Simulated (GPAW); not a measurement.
**GdTe: one coupling from two orders, and a test**

Aim: get Heisenberg couplings of GdTe from the energies of collinear orders, with pencil and paper, and test them on an order left out of the fit.

Main program and level: GPAW 26.7.0; PBE with U = 6 eV on Gd f; plane waves with GPAW's PAW setups, scalar-relativistic.

## 1. Starting point

It takes space group Fm-3m (No. 225, cubic). The conventional cell has a = 6.226 Å, b = 6.226 Å, c = 6.226 Å, α = 90.00°, β = 90.00°, γ = 90.00°. Nearest to Gd lie 6 Te at 3.11 Å. Nearest to Te lie 6 Gd at 3.11 Å. Farther neighbours and most contacts between anions are not listed.

The cell comes from a database of computed structures and need not be the stable phase.

## 2. The parallel order

All energies count from this run. A Hubbard U of customary size acts on the open shell; it was not fitted to this crystal.

Contents of order1.py:

```python
import json
import numpy as np
from ase import Atoms
from ase.parallel import paropen, parprint
from gpaw import GPAW

atoms = Atoms(['Gd', 'Te'],
    cell=[[0.0, 3.11292873, 3.11292873],
         [3.11292873, 0.0, 3.11292873],
         [3.11292873, 3.11292873, 0.0]],
    scaled_positions=[[0.0, 0.0, 0.0],
         [0.5, 0.5, 0.5]],
    pbc=True,
    magmoms=[7.0, 0.0])
atoms.calc = GPAW(mode={'name': 'pw', 'ecut': 700},
    xc='PBE',
    kpts={'size': (6, 6, 6), 'gamma': True},
    occupations={'name': 'fermi-dirac', 'width': 0.05},
    convergence={'density': 1e-05, 'energy': 1e-05},
    maxiter=200,
    setups={'Gd': ':f,6.0'},
    symmetry={'tolerance': 1e-4},
    txt='order1.txt')
e = atoms.get_potential_energy(force_consistent=True)
res = {'free_energy': e, 'energy_sigma0': atoms.get_potential_energy(), 'fermi_energy': atoms.calc.get_fermi_level()}
res['moments'] = atoms.get_magnetic_moments().tolist()
res['total'] = atoms.get_magnetic_moment()
parprint('site moments (muB):', np.round(res['moments'], 3))
parprint(f"total moment: {res['total']:.3f} muB")
parprint(f'free energy: {e:.6f} eV')
atoms.calc.write('order1.gpw')
n = atoms.calc.get_pseudo_density()
up, down = (atoms.calc.get_pseudo_density(spin=i) for i in (0, 1))
np.savez('grids.npz', density=n, spin=up - down)
with paropen('results.json', 'w') as f:
    json.dump(res, f)
```

Launch:

```console
OMP_NUM_THREADS=1 mpirun -n 4 gpaw python order1.py > order1.log
```

Numbers of over 12 decimals in the logs are rounded to 6 here.

Output:

```text
site moments (muB): [ 7.014 -0.036]
total moment: 7.257 muB
free energy: -19.534804 eV

--- order1.txt ---
Input parameters:
  mode=PW(ecut=700),
  convergence={'density': 1e-05, 'energy': 1e-05},
  kpts=MonkhorstPack(size=(6, 6, 6), gamma=True),
  maxiter=200,
  occupations=Occupations(name='fermi-dirac', width=0.05),
  setups={'Gd': ':f,6.0'},
  symmetry=Symmetry(tolerance=0.0001),
  xc=XC(name='PBE')

[...]
|          8 |         0.422 |     1.000 |         9.574 |     0.074 |
[...]
|         18 |         9.506 |     0.235 |        11.983 |     0.000 |
|         19 |         9.506 |     0.235 |        11.983 |     0.000 |
|         20 |        10.408 |     0.000 |        11.983 |     0.000 |
|        ... |               |           |               |           |
|         22 |        20.008 |     0.000 |        20.702 |     0.000 |

No gap
No difference between direct/indirect transitions

[key lines of the parts left out:]
Free energy:     -19.534804
Converged in 11 steps
dipole moment: (-34.769636, -34.769636, -34.769636)  # |e|*Ang
Fermi level: 9.447
```

The job ended after 18 s (4 MPI ranks of Intel Xeon 6975P-C (Granite Rapids), shared host; peak memory 0.89 GiB; 72 s of CPU time).

Spin moment in the augmentation sphere by atom:

```csv
atom,spin moment in the augmentation sphere (μB)
Gd1,7.01
Te2,-0.04
```

Read from the output:

```
magnetization : 7.257 μB
final state   : ferromagnetic
```

After 11 cycles the largest moment stands at 7.01 μB.

## 3. The orders used for the fit

The other orders were run with the same settings, on meshes that hold the same points. Free energies (smearing 0.05 eV, its entropy term included) are divided by the number of Gd atoms; q is in fractions of the reciprocal vectors of the first run's cell.

```csv
order,atoms,mesh,free energy (eV),eV per Gd,largest moment (μB)
F +,2,6×6×6,-19.5348,-19.5348,7.01
"AF q=(0,0,1/2) +-",4,6×6×3,-39.1296,-19.5648,7.05
```

## 4. Counting neighbours

With E = −Σ J e_i·e_j over ordered pairs of unit vectors, turning a neighbour from parallel to opposed costs 2J a Gd atom. So an order lies 2 Σ n J over the parallel one, n being the opposed neighbours in each shell.

```csv
shell,distance (Å),neighbours,"opposed in AF q=(0,0,1/2) +-","opposed in AF q=(0,1/2,1/2) +-"
J1,4.40,12,6,8
J2,6.23,6,6,0
```

Only J1 is kept.

## 5. Solving

```
2 × 6 × J1 = -29.99 meV    (AF q=(0,0,1/2) +-)
J1 = -2.50 meV
```

## 6. The test

The couplings now give the orders that were left out:

```
2 × 8 × (-2.50) = -40.00 meV    (AF q=(0,1/2,1/2) +-)
```

The runs themselves:

```csv
order,atoms,mesh,free energy (eV),eV per Gd,largest moment (μB),over the parallel order (meV),foretold (meV)
"AF q=(0,1/2,1/2) +-",4,6×3×6,-39.0747,-19.5373,7.01,-2.54,-40.00
```

## 7. One more shell

The miss asks for the next shell, which takes one more order into the fit and leaves none for a test.

```
2 × 6 × J1 + 2 × 6 × J2 = -29.99 meV    (AF q=(0,0,1/2) +-)
2 × 8 × J1 = -2.54 meV    (AF q=(0,1/2,1/2) +-)
J1 = -0.16 meV
J2 = -2.34 meV
```

## 8. Mean-field temperature

```
gain of AF q=(0,0,1/2) +- over disorder = (12 − 2 × 6) × (-0.16) + (6 − 2 × 6) × (-2.34) = 14.0 meV
T = 2 × 14.0 / (3 × 0.08617) = 109 K
```

## 9. Results

* J1 (Gd–Gd at 4.40 Å): -2.5 meV
* largest miss on the orders left out: 37 meV
* J1 with 2 shells: -0.16 meV
* J2 with 2 shells: -2.34 meV
* mean-field ordering temperature: 109 K

What this shows: The model misses the order left out by 37 meV, 125 % of the span of the orders, so it fails: these couplings alone don't describe the crystal. With the next shell added the couplings are J1 = -0.16 and J2 = -2.34 meV, untested. The first dropped shell that the test feels is J2 at 6.23 Å. The site moments spread by 0.63 % over the orders. In a metal couplings reach far, and the mesh was not tested. The couplings are effective ones: further shells with opposed neighbours are folded into them or show in the miss. Mean field overstates the temperature of the model, and classical spins understate it for small quantum spins, by up to the factor (S+1)/S: about 1.3 for a moment of this size. A miss or a match within these factors says little. The f shell is half filled, so the spin-only picture is fair.

[Logs and program files are shortened in this print: banners, set-up blocks, solver, clock and traceback lines can be left out without a mark of their own.]

[Logs are printed without paths, hosts, clocks, repeated set-up lines and the standing remarks that a program may print on its own settings, such as how far it seeks lower states.]

[Hosts, paths, dates, database ids (printed as entryN), source tags and the programs' standing remarks are cut or masked in the printed files.]

[Where a cell is said to come from a database of computed structures, the database is the Materials Project.]
